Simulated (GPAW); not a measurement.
## Local fields in the dielectric function of AlP (F-43m)

Wanted: the dielectric function of AlP (F-43m), with cost.

Calculated with GPAW 26.7.0; PBE and many-body steps on it, plane waves.

### Step 1. Starting point

Symmetry: F-43m, No. 216, cubic system. Conventional cell: a = 5.473 Å, b = 5.473 Å, c = 5.473 Å, α = 90.00°, β = 90.00°, γ = 90.00°. Nearest to Al lie 4 P at 2.37 Å. Nearest to P lie 4 Al at 2.37 Å. Farther neighbours are not listed.

As a file:

```xyz
2
Lattice="0.0000 2.7365 2.7365 2.7365 0.0000 2.7365 2.7365 2.7365 0.0000" Properties=species:S:1:pos:R:3 pbc="T T T"
Al    0.0000    0.0000    0.0000
P     4.1047    4.1047    4.1047
```

The cell and positions are those that the Materials Project relaxed with its own functionals (PBE, PBE+U or r2SCAN), kept fixed.

### Step 2. Empty states on the mesh, 10×10×10 mesh, 54 bands

This step: GPAW 26.7.0; DFT, PBE, plane waves, PAW.

The sums over transitions need many empty states on a uniform mesh; this step solves for them.

File run.py:

```python
import json
import numpy as np
from gpaw.mpi import world
from gpaw import GPAW

calc = GPAW('gs.gpw').fixed_density(kpts={'size': (10, 10, 10), 'gamma': True},
    nbands=63,
    convergence={'bands': 54},
    txt='nscf.txt')
calc.write('full.gpw', mode='all')
res = {}
kpts = calc.get_ibz_k_points()
res['kpts'] = kpts
res['eigenvalues'] = [calc.get_eigenvalues(kpt=k) for k in range(len(kpts))]
res['n_electrons'] = calc.get_number_of_electrons()

if world.rank == 0:
    with open('result.json', 'w') as f:
        json.dump(res, f, default=lambda x: x.tolist())
```

The run is started by

```
> mpirun -n 4 gpaw python run.py
```

Numbers of over 12 decimals in the logs are rounded to 6 here.

The log of the run:

```text
Diagonalizing LCAO Hamiltonian
Converting LCAO to pw mode
convergence criteria:
- Maximum integral of absolute [eigenst]ate change: 4e-08 eV^2 / valence electron
maximum number of iterations: 100

SCF iterations
|iter     |     time |      energy | eigst |  dens |
|iter:   1|  |             | +4.26 |       |
|iter:   2|  |             | +3.05 |       |
|iter:   3|  |             | +1.76 |       |
[...]
|iter:  10|  |             | -6.61 |       |
|iter:  11|  |             | -7.15 |       |
|iter:  12|  |             | -7.57c|       |
SCF steps: 12
  __  _  _
 | _ |_)|_||  |
 |__||  | ||/\| - 26.7.0

Input parameters:
  mode=PW(ecut=450.000000),
  convergence={'bands': 54},
  gpts=array([20, 20, 20]),
  kpts=MonkhorstPack(size=(10, 10, 10), gamma=True),
  maxiter=100,
  nbands=63,
  occupations=Occupations(name='fermi-dirac', width=0.001, fixmagmom=False),
  parallel={},
  xc=XC(name='PBE')
# Writing to full.gpw (mode='all')
  [... matrices ...]

timing:  # [seconds]
  Total: 0.046  # ━━━━━━━━━━━━━━━━━━━━━━━━━━━━━━━━━━━━━━━━━━━━━━━━━━━━━━━━━━━
```

Elapsed: 15 s, on 4 MPI ranks of Arm Neoverse V1, shared host; peak memory 0.75 GiB.

Numbers from this step:

| Quantity | Value |
| --- | --- |
| gap | 1.591 eV |
| k of the valence top | 0, 0, 0 |
| k of the conduction bottom | 0.5, 0.5, 0 |
| least direct gap | 3.240 eV |
| k points computed | 47 |
| lowest point of the top converged band, above the valence top | 51.4234 eV |

On this mesh the gap is 1.591 eV.

### Step 3. RPA response

The response function is computed on a frequency grid, with local fields up to the given cutoff.

This step: linear response, RPA, on PBE, plane waves, PAW.

File run.py:

```python
import json
import numpy as np
from gpaw.mpi import world
from gpaw.response.df import DielectricFunction

df = DielectricFunction('full.gpw',
    ecut=50,
    nbands=54,
    eta=0.2,
    frequencies={'type': 'nonlinear', 'domega0': 0.05, 'omega2': 10.0},
    intraband=False,
    txt='df.txt')
res = {'optical': {}, 'eels': []}
for d in 'x':
    y0, y = df.get_dielectric_function(direction=d, xc='RPA', filename=None)
    res['optical'][d] = [y0.real, y0.imag, y.real, y.imag]
res['w'] = df.get_frequencies()
for q_c in [[0.1, 0, 0], [0.2, 0, 0], [0.5, 0, 0], [0.8, 0, 0], [1.2, 0, 0]]:
    res['eels'].append(df.get_eels_spectrum(q_c=q_c, xc='RPA', filename=None))

if world.rank == 0:
    with open('result.json', 'w') as f:
        json.dump(res, f, default=lambda x: x.tolist())
```

The run is started by

```
> mpirun -n 4 gpaw python run.py
```

The log of the run:

```text
Using integrator: PointIntegrator
NonLinearFrequencyDescriptor(from 0.000 to 71.529 eV, 362 points)
Nonperiodic BCs:  [False False False]
Using integrator: PointIntegrator
NonLinearFrequencyDescriptor(from 0.000 to 71.529 eV, 362 points)
Nonperiodic BCs:  [False False False]

Calculating chi0 body with:
    Ground state adapter containing:
    Number of spins: 1
    Number of kpoints: 1000
    Number of irreducible kpoints: 47
    Number of completely occupied states: 4
    Number of partially occupied states: 4
    Occupied states memory: 0.48828125 M / cpu

    Linear response parametrization:
    q_c: [0.0, 0.0, 0.0]
    Number of frequency points: 362
    Planewave cutoff: 50.0
    Number of bands: 54
    Number of planewaves: 27
    Broadening (eta): 0.2
    comm.size: 4
    kncomm.size: 4
    blockcomm.size: 1

    Memory estimate of potentially large arrays:
        chi0_wGG: 4.026764 M / cpu
Integrating chi0 body.

Symmetries of q_c:
    Direct symmetries (Uq -> q): 24
    Indirect symmetries (TUq -> q): 24
In total 48 allowed symmetries.

  [... matrices ...]
47 groups of equivalent kpoints. 95.3% reduction.

Integral kind: spectral function

Calculating chi0 optical extensions with:
    Ground state adapter containing:
    Number of spins: 1
    Number of kpoints: 1000
    Number of irreducible kpoints: 47
    Number of completely occupied states: 4
    Number of partially occupied states: 4
    Occupied states memory: 0.48828125 M / cpu

    Linear response parametrization:
    Number of frequency points: 362
    Planewave cutoff: 50.0
    Number of bands: 54
    Number of planewaves: 27
    Broadening (eta): 0.2
Integrating chi0 head and wings.

Symmetries of q_c:
    Direct symmetries (Uq -> q): 24
    Indirect symmetries (TUq -> q): 24
In total 48 allowed symmetries.

  [... matrices ...]
47 groups of equivalent kpoints. 95.3% reduction.

Integral kind: spectral function wings

Calculating chi0 body with:
    Ground state adapter containing:
    Number of spins: 1
    Number of kpoints: 1000
    Number of irreducible kpoints: 47
    Number of completely occupied states: 4
    Number of partially occupied states: 4
    Occupied states memory: 0.48828125 M / cpu

    Linear response parametrization:
    q_c: [0.1, 0.0, 0.0]
    Number of frequency points: 362
    Planewave cutoff: 50.0
    Number of bands: 54
    Number of planewaves: 27
    Broadening (eta): 0.2
    comm.size: 4
    kncomm.size: 4
    blockcomm.size: 1

    Memory estimate of potentially large arrays:
        chi0_wGG: 4.026764 M / cpu
Integrating chi0 body.

Symmetries of q_c:
    Direct symmetries (Uq -> q): 6
    Indirect symmetries (TUq -> q): 0
In total 6 allowed symmetries.

  [... matrices ...]
220 groups of equivalent kpoints. 78.0% reduction.

Integral kind: spectral function

[... 4 further calls ...]
```

Elapsed: 13 s, on 4 MPI ranks; peak memory 1 GiB.

This step gave:

```yaml
eps_at_zero_frequency: 7.665
the_same_without_local_fields: 8.697
```

The static value is 7.67.

RPA, broadening 0.2 eV. The ε₂ by photon energy; read off at these points:

| photon energy (eV) | xx, no local fields | xx, local fields |
| --- | --- | --- |
| 0.0 | 0 | 0 |
| 1.0 | 0.148 | 0.123 |
| 2.0 | 0.422 | 0.353 |
| 3.0 | 1.64 | 1.40 |
| 4.0 | 15.4 | 12.2 |
| 4.4 | 23.8 | 19.2 |
| 5.0 | 17.3 | 14.0 |
| 6.0 | 9.30 | 8.82 |
| 7.0 | 4.33 | 4.09 |
| 8.0 | 3.60 | 3.63 |
| 9.0 | 1.70 | 1.89 |
| 10.0 | 1.12 | 1.46 |
| 11.0 | 0.772 | 1.23 |
| 12.0 | 0.631 | 0.797 |
| 13.0 | 0.402 | 0.570 |
| 14.0 | 0.278 | 0.364 |
| 15.0 | 0.318 | 0.380 |
| 16.0 | 0.215 | 0.331 |
| 17.0 | 0.168 | 0.293 |
| 18.0 | 0.153 | 0.259 |
| 19.0 | 0.0828 | 0.181 |
| 20.0 | 0.0700 | 0.130 |
| 21.0 | 0.0720 | 0.135 |
| 22.0 | 0.0566 | 0.118 |
| 23.0 | 0.0460 | 0.103 |
| 24.0 | 0.0406 | 0.0892 |
| 25.0 | 0.0373 | 0.0956 |
| 26.0 | 0.0227 | 0.0949 |
| 27.0 | 0.0272 | 0.0779 |
| 28.0 | 0.0251 | 0.0704 |
| 29.0 | 0.0183 | 0.0447 |
| 30.0 | 0.0218 | 0.0356 |
| 31.0 | 0.0175 | 0.0260 |
| 32.0 | 0.0165 | 0.0232 |
| 33.0 | 0.0156 | 0.0198 |
| 34.0 | 0.0137 | 0.0164 |
| 35.0 | 0.0141 | 0.0152 |
| 36.0 | 0.0123 | 0.0133 |
| 37.0 | 0.0136 | 0.0136 |
| 38.0 | 0.0153 | 0.0142 |
| 39.0 | 0.0157 | 0.0157 |

Optical limit, local fields. The loss function, xx by energy loss; read off at these points:

| energy loss (eV) | loss function, xx |
| --- | --- |
| 0.0 | 0 |
| 2.0 | 0.00431 |
| 4.0 | 0.0301 |
| 6.0 | 0.0854 |
| 8.0 | 0.193 |
| 10.0 | 0.276 |
| 12.0 | 0.589 |
| 14.0 | 1.56 |
| 16.0 | 3.02 |
| 16.4 | 3.31 |
| 18.0 | 2.25 |
| 20.0 | 0.982 |
| 22.0 | 0.518 |
| 24.0 | 0.276 |
| 26.0 | 0.259 |
| 28.0 | 0.169 |
| 30.0 | 0.0743 |
| 32.0 | 0.0423 |
| 34.0 | 0.0274 |
| 36.0 | 0.0207 |
| 38.0 | 0.0208 |

RPA, local fields; q along the first reciprocal vector. -Im 1/eps(q) against energy loss; read off at these points:

| energy loss (eV) | q = 0.199 1/A | q = 0.398 1/A | q = 0.994 1/A | q = 1.591 1/A | q = 2.386 1/A |
| --- | --- | --- | --- | --- | --- |
| 0.0 | 0 | 0 | 0 | 0 | 0 |
| 2.0 | 0.00398 | 0.00364 | 0.00244 | 0.00184 | 0.00153 |
| 4.0 | 0.0280 | 0.0197 | 0.0139 | 0.0122 | 0.0161 |
| 6.0 | 0.0992 | 0.0835 | 0.0529 | 0.0682 | 0.0681 |
| 8.0 | 0.163 | 0.183 | 0.120 | 0.129 | 0.110 |
| 10.0 | 0.300 | 0.257 | 0.197 | 0.173 | 0.121 |
| 12.0 | 0.578 | 0.536 | 0.335 | 0.168 | 0.105 |
| 14.0 | 1.33 | 1.17 | 0.533 | 0.249 | 0.125 |
| 16.0 | 3.00 | 2.40 | 0.929 | 0.336 | 0.135 |
| 17.4 | 2.99 | 2.92 | 1.13 | 0.415 | 0.171 |
| 18.0 | 2.59 | 2.90 | 1.34 | 0.466 | 0.226 |
| 20.0 | 1.10 | 1.44 | 1.84 | 0.700 | 0.271 |
| 21.2 | 0.694 | 0.864 | 2.10 | 0.797 | 0.275 |
| 22.0 | 0.553 | 0.672 | 1.85 | 0.976 | 0.281 |
| 24.0 | 0.307 | 0.372 | 0.822 | 1.05 | 0.295 |
| 26.0 | 0.244 | 0.232 | 0.431 | 0.975 | 0.368 |
| 28.0 | 0.139 | 0.118 | 0.201 | 0.703 | 0.337 |
| 30.0 | 0.0683 | 0.0735 | 0.137 | 0.471 | 0.323 |
| 32.0 | 0.0450 | 0.0482 | 0.0876 | 0.311 | 0.319 |
| 34.0 | 0.0309 | 0.0372 | 0.0657 | 0.232 | 0.418 |
| 36.0 | 0.0243 | 0.0277 | 0.0570 | 0.164 | 0.348 |
| 38.0 | 0.0249 | 0.0264 | 0.0455 | 0.114 | 0.285 |

### Step 4. ALDA response

This step: linear response, ALDA, on PBE, plane waves, PAW.

Edit run.py of step 3 so:

```diff
@@ -14,7 +14,7 @@
 for d in 'x':
-    y0, y = df.get_dielectric_function(direction=d, xc='RPA', filename=None)
+    y0, y = df.get_dielectric_function(direction=d, xc='ALDA', filename=None)
     res['optical'][d] = [y0.real, y0.imag, y.real, y.imag]
 res['w'] = df.get_frequencies()
-for q_c in [[0.1, 0, 0], [0.2, 0, 0], [0.5, 0, 0], [0.8, 0, 0], [1.2, 0, 0]]:
-    res['eels'].append(df.get_eels_spectrum(q_c=q_c, xc='RPA', filename=None))
+for q_c in [[0.5, 0, 0]]:
+    res['eels'].append(df.get_eels_spectrum(q_c=q_c, xc='ALDA', filename=None))
```

The run is started by

```
> mpirun -n 4 gpaw python run.py
```

The log of the run:

```text
Using integrator: PointIntegrator
NonLinearFrequencyDescriptor(from 0.000 to 71.529 eV, 362 points)
Nonperiodic BCs:  [False False False]
Using integrator: PointIntegrator
NonLinearFrequencyDescriptor(from 0.000 to 71.529 eV, 362 points)
Nonperiodic BCs:  [False False False]

Calculating chi0 body with:
    Ground state adapter containing:
    Number of spins: 1
    Number of kpoints: 1000
    Number of irreducible kpoints: 47
    Number of completely occupied states: 4
    Number of partially occupied states: 4
    Occupied states memory: 0.48828125 M / cpu

    Linear response parametrization:
    q_c: [0.0, 0.0, 0.0]
    Number of frequency points: 362
    Planewave cutoff: 50.0
    Number of bands: 54
    Number of planewaves: 27
    Broadening (eta): 0.2
    comm.size: 4
    kncomm.size: 4
    blockcomm.size: 1

    Memory estimate of potentially large arrays:
        chi0_wGG: 4.026764 M / cpu
Integrating chi0 body.

Symmetries of q_c:
    Direct symmetries (Uq -> q): 24
    Indirect symmetries (TUq -> q): 24
In total 48 allowed symmetries.

  [... matrices ...]
47 groups of equivalent kpoints. 95.3% reduction.

Integral kind: spectral function

Calculating chi0 optical extensions with:
    Ground state adapter containing:
    Number of spins: 1
    Number of kpoints: 1000
    Number of irreducible kpoints: 47
    Number of completely occupied states: 4
    Number of partially occupied states: 4
    Occupied states memory: 0.48828125 M / cpu

    Linear response parametrization:
    Number of frequency points: 362
    Planewave cutoff: 50.0
    Number of bands: 54
    Number of planewaves: 27
    Broadening (eta): 0.2
Integrating chi0 head and wings.

Symmetries of q_c:
    Direct symmetries (Uq -> q): 24
    Indirect symmetries (TUq -> q): 24
[...]
(0,0)   1.00000000  0.99607604  yes
      (1,-1)  0.00000000  0.00000000  yes
      (1,0)   0.00000000  0.00000000  yes
[...]
In total: 0.999869 of the surface norm square is covered on average
      In total: 0.999869 of the surface norm square could be covered on average

    RSHE of atom 1
      (l,m)   max weight  avg weight  included
[...]
In total: 0.999998 of the surface norm square is covered on average
      In total: 0.999998 of the surface norm square could be covered on average

  [... matrices ...]

Calculating chi0 body with:
    Ground state adapter containing:
    Number of spins: 1
    Number of kpoints: 1000
    Number of irreducible kpoints: 47
    Number of completely occupied states: 4
    Number of partially occupied states: 4
    Occupied states memory: 0.48828125 M / cpu

    Linear response parametrization:
    q_c: [0.5, 0.0, 0.0]
    Number of frequency points: 362
    Planewave cutoff: 50.0
    Number of bands: 54
    Number of planewaves: 34
    Broadening (eta): 0.2
    comm.size: 4
    kncomm.size: 4
    blockcomm.size: 1

    Memory estimate of potentially large arrays:
        chi0_wGG: 6.385376 M / cpu
Integrating chi0 body.

Symmetries of q_c:
    Direct symmetries (Uq -> q): 6
    Indirect symmetries (TUq -> q): 6
In total 12 allowed symmetries.

  [... matrices ...]
116 groups of equivalent kpoints. 88.4% reduction.

Integral kind: spectral function

Calculating ALDA kernel
Calculating f(G)
    Calculating PAW corrections

    RSHE of atom 0
      (l,m)   max weight  avg weight  included
[...]
[... further lines of this kind ...]
      In total: 0.999869 of the surface norm square is covered on average
      In total: 0.999869 of the surface norm square could be covered on average

    RSHE of atom 1
      (l,m)   max weight  avg weight  included
[...]
(4,-2)  0.00000000  0.00000000  yes
      (4,-1)  0.00000000  0.00000000  yes
      In total: 0.999998 of the surface norm square is covered on average
      In total: 0.999998 of the surface norm square could be covered on average
```

The job ended after 5.6 s (4 MPI ranks; peak memory 1.1 GiB).

Numbers from this step:

```
ε at zero frequency           : 8.137
the same without local fields : 8.697
```

The static value is 8.14.

ALDA, broadening 0.2 eV. ε₂ against photon energy; read off at these points:

| photon energy (eV) | xx, no local fields | xx, local fields |
| --- | --- | --- |
| 0.0 | 0 | 0 |
| 1.0 | 0.148 | 0.138 |
| 2.0 | 0.422 | 0.397 |
| 3.0 | 1.64 | 1.62 |
| 4.0 | 15.4 | 14.7 |
| 4.4 | 23.8 | 21.4 |
| 5.0 | 17.3 | 14.8 |
| 6.0 | 9.30 | 8.49 |
| 7.0 | 4.33 | 4.08 |
| 8.0 | 3.60 | 3.56 |
| 9.0 | 1.70 | 1.84 |
| 10.0 | 1.12 | 1.36 |
| 11.0 | 0.772 | 1.10 |
| 12.0 | 0.631 | 0.742 |
| 13.0 | 0.402 | 0.520 |
| 14.0 | 0.278 | 0.348 |
| 15.0 | 0.318 | 0.369 |
| 16.0 | 0.215 | 0.313 |
| 17.0 | 0.168 | 0.270 |
| 18.0 | 0.153 | 0.235 |
| 19.0 | 0.0828 | 0.154 |
| 20.0 | 0.0700 | 0.113 |
| 21.0 | 0.0720 | 0.121 |
| 22.0 | 0.0566 | 0.103 |
| 23.0 | 0.0460 | 0.0915 |
| 24.0 | 0.0406 | 0.0802 |
| 25.0 | 0.0373 | 0.0913 |
| 26.0 | 0.0227 | 0.0623 |
| 27.0 | 0.0272 | 0.0542 |
| 28.0 | 0.0251 | 0.0457 |
| 29.0 | 0.0183 | 0.0293 |
| 30.0 | 0.0218 | 0.0264 |
| 31.0 | 0.0175 | 0.0206 |
| 32.0 | 0.0165 | 0.0190 |
| 33.0 | 0.0156 | 0.0167 |
| 34.0 | 0.0137 | 0.0142 |
| 35.0 | 0.0141 | 0.0140 |
| 36.0 | 0.0123 | 0.0123 |
| 37.0 | 0.0136 | 0.0135 |
| 38.0 | 0.0153 | 0.0146 |
| 39.0 | 0.0157 | 0.0147 |

### Step 5. RPA response, local-field cutoff (10×10×10 mesh, 54 bands, screening to 100 eV, broadening 0.2 eV)

This step: linear response, RPA, on PBE, plane waves, PAW.

Edit run.py of step 4 so:

```diff
@@ -6,3 +6,3 @@
 df = DielectricFunction('full.gpw',
-    ecut=50,
+    ecut=100,
     nbands=54,
@@ -14,3 +14,3 @@
 for d in 'x':
-    y0, y = df.get_dielectric_function(direction=d, xc='ALDA', filename=None)
+    y0, y = df.get_dielectric_function(direction=d, xc='RPA', filename=None)
     res['optical'][d] = [y0.real, y0.imag, y.real, y.imag]
@@ -18,3 +18,3 @@
 for q_c in [[0.5, 0, 0]]:
-    res['eels'].append(df.get_eels_spectrum(q_c=q_c, xc='ALDA', filename=None))
+    res['eels'].append(df.get_eels_spectrum(q_c=q_c, xc='RPA', filename=None))
```

The run is started by

```
> mpirun -n 4 gpaw python run.py
```

The log of the run:

```text
Using integrator: PointIntegrator
NonLinearFrequencyDescriptor(from 0.000 to 71.529 eV, 362 points)
Nonperiodic BCs:  [False False False]
Using integrator: PointIntegrator
NonLinearFrequencyDescriptor(from 0.000 to 71.529 eV, 362 points)
Nonperiodic BCs:  [False False False]

Calculating chi0 body with:
    Ground state adapter containing:
    Number of spins: 1
    Number of kpoints: 1000
    Number of irreducible kpoints: 47
    Number of completely occupied states: 4
    Number of partially occupied states: 4
    Occupied states memory: 0.48828125 M / cpu

    Linear response parametrization:
    q_c: [0.0, 0.0, 0.0]
    Number of frequency points: 362
    Planewave cutoff: 100.0
    Number of bands: 54
    Number of planewaves: 89
    Broadening (eta): 0.2
    comm.size: 4
    kncomm.size: 4
    blockcomm.size: 1

    Memory estimate of potentially large arrays:
        chi0_wGG: 43.753082 M / cpu
Integrating chi0 body.

Symmetries of q_c:
    Direct symmetries (Uq -> q): 24
    Indirect symmetries (TUq -> q): 24
In total 48 allowed symmetries.

  [... matrices ...]
47 groups of equivalent kpoints. 95.3% reduction.

Integral kind: spectral function

Calculating chi0 optical extensions with:
    Ground state adapter containing:
    Number of spins: 1
    Number of kpoints: 1000
    Number of irreducible kpoints: 47
    Number of completely occupied states: 4
    Number of partially occupied states: 4
    Occupied states memory: 0.48828125 M / cpu

    Linear response parametrization:
    Number of frequency points: 362
    Planewave cutoff: 100.0
    Number of bands: 54
    Number of planewaves: 89
    Broadening (eta): 0.2
Integrating chi0 head and wings.

Symmetries of q_c:
    Direct symmetries (Uq -> q): 24
    Indirect symmetries (TUq -> q): 24
In total 48 allowed symmetries.

  [... matrices ...]
47 groups of equivalent kpoints. 95.3% reduction.

Integral kind: spectral function wings

Calculating chi0 body with:
    Ground state adapter containing:
    Number of spins: 1
    Number of kpoints: 1000
    Number of irreducible kpoints: 47
    Number of completely occupied states: 4
    Number of partially occupied states: 4
    Occupied states memory: 0.48828125 M / cpu

    Linear response parametrization:
    q_c: [0.5, 0.0, 0.0]
    Number of frequency points: 362
    Planewave cutoff: 100.0
    Number of bands: 54
    Number of planewaves: 90
    Broadening (eta): 0.2
    comm.size: 4
    kncomm.size: 4
    blockcomm.size: 1

    Memory estimate of potentially large arrays:
        chi0_wGG: 44.741821 M / cpu
Integrating chi0 body.

Symmetries of q_c:
    Direct symmetries (Uq -> q): 6
    Indirect symmetries (TUq -> q): 6
In total 12 allowed symmetries.

  [... matrices ...]
116 groups of equivalent kpoints. 88.4% reduction.

Integral kind: spectral function
```

Elapsed: 7.8 s, on 4 MPI ranks; peak memory 1.5 GiB; 31 s of CPU time.

Numbers from this step:

| Property | Result |
| --- | --- |
| ε at zero frequency | 7.513 |
| the same without local fields | 8.697 |

The static value is 7.51.

[end of part 1 of 2]

[Paths, hosts, dates, memory and timing lines, banners, echoed tables and standing remarks are left out of the program output.]

[Logs are printed without paths, hosts, clocks, repeated set-up lines and the standing remarks that a program may print on its own settings, such as how far it seeks lower states.]

[Runs of the session that timed out or met a known fault of the program may be left out.]

[Hosts, paths, dates, database ids (printed as entryN), source tags and the programs' standing remarks are cut or masked in the printed files.]
